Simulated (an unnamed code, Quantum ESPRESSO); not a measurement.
## PrP: vibrational entropy S against temperature, fitted and tested on a withheld row

System: PrP, 1 Pr and 1 P in the cell, space group Fm-3m. Cell as run: a = 4.148, b = 4.148, c = 4.148 Å, angles 60.0, 60.0, 60.0°, 2 atoms.

Method: DFT PBEsol, scalar-relativistic, plane waves, PseudoDojo norm-conserving, 4f in core pseudopotentials (Quantum ESPRESSO 7.5). Settings shared by all rows: cutoff 44 Ry, 12×12×12 k-mesh, Methfessel-Paxton occupations, smearing width 0.02 Ry, 4×4×4 q-mesh, acoustic sum rule “crystal”, DOS mesh 13×13×13. The files freeze the 4f shell of Pr into the core, so its moment is left out. These are harmonic frequencies at zero temperature: anharmonic shifts and linewidths and thermal expansion are left out. Spin-orbit coupling is left out, which can matter for the heavy elements here. The 4f electrons are frozen in the core as for a trivalent ion, in files made for PBE, so their moments and any magnetic order are left out. The relaxation ran at 44 Ry, under the 48 Ry recommended for these files; the stress of so short a basis can leave the cell about one per cent too small. The cutoff lies under the value recommended for these files.

Harmonic thermodynamic functions per atom, summed over the density of states scaled to three modes an atom; melting is ignored.

Results; the value marked ? is withheld:

```
temperature (K)  vibrational entropy S (J/mol-atom/K)
              0                                  0.00
             50                                  2.75
            100                                  9.99
            200                                 22.81
            300                                 31.91
            400                                 38.71
            500                                 44.10
            600                                 48.55
            700                                     ?
            800                                 55.63
            900                                 58.54
           1000                                 61.15
```

Fit the rows given and predict the vibrational entropy S at temperature = 700 K.

**Law.** At high temperature the harmonic entropy is S = 3R [ln(T/θ₀) + 1] + b/T², with kθ₀ the geometric mean of ħω, so S − 3R ln T is a straight line in 1/T² (3R = 24.943 J/(mol K), T in K). Only rows from 300 K up are used. In symbols, S − 3R ln T = c0 + c1 (10⁴/T²), with vibrational entropy S in J/mol-atom/K.

**Fit.** Least squares on 7 rows: the means are 0.0399084 for 10⁴/T² and -110.917 for S − 3R ln T; the sums about the means are Sxx = 0.00797109 and Sxy = 0.0624091. So c1 = Sxy/Sxx = 7.8294 and c0 = -110.917 − c1 × 0.0399084 = -111.229.

```csv
temperature (K),10⁴/T²,S − 3R ln T,computed,fit,computed − fit
300,0.11111,-110.3617,31.91,31.913,-0.003
400,0.0625,-110.7375,38.71,38.708,0.002
500,0.04,-110.9135,44.10,44.098,0.002
600,0.027778,-111.0112,48.55,48.550,0.000
800,0.015625,-111.1069,55.63,55.630,0.000
900,0.012346,-111.1349,58.54,58.543,-0.003
1000,0.01,-111.1529,61.15,61.152,-0.002
```

The intercept is 3R (1 − ln θ₀), so θ₀ = exp(1 − c0/3R) = 235 K, or 163 cm⁻¹.

**Prediction.** At temperature = 700 K, 10⁴/T² = 0.020408, the fit gives S − 3R ln T = -111.0692, so the law predicts 52.337 J/mol-atom/K. The computed value is 52.34 J/mol-atom/K, within one unit of its last digit of the prediction. The row lies between fitted rows, so this is an interpolation.

Measured cost of this study's runs, whether or not they are used above (PBEsol, PrP, 2 atoms, k-mesh 12×12×12, cutoff 44 Ry, q-mesh 4×4×4), on shared hosts:

| program | run | hardware | wall time |
| --- | --- | --- | --- |
| Quantum ESPRESSO's ph.x | phonons by linear response | 4 MPI ranks of AMD EPYC 9R45 (Zen 5) | 22 min |
| Quantum ESPRESSO's matdyn.x | phonon density of states, Eliashberg function | 1 thread of AMD EPYC 9R45 (Zen 5) | 7.2 s |

Each time is that of one step. Some steps read the files of earlier runs, which need not all be listed here.

[Host names and launcher messages were left out of these logs when they were recorded.]

[Logs are printed without paths, hosts, clocks, repeated set-up lines and the standing remarks that a program may print on its own settings, such as how far it seeks lower states.]

[Hosts, paths, dates, database ids (printed as entryN), source tags and the programs' standing remarks are cut or masked in the printed files.]
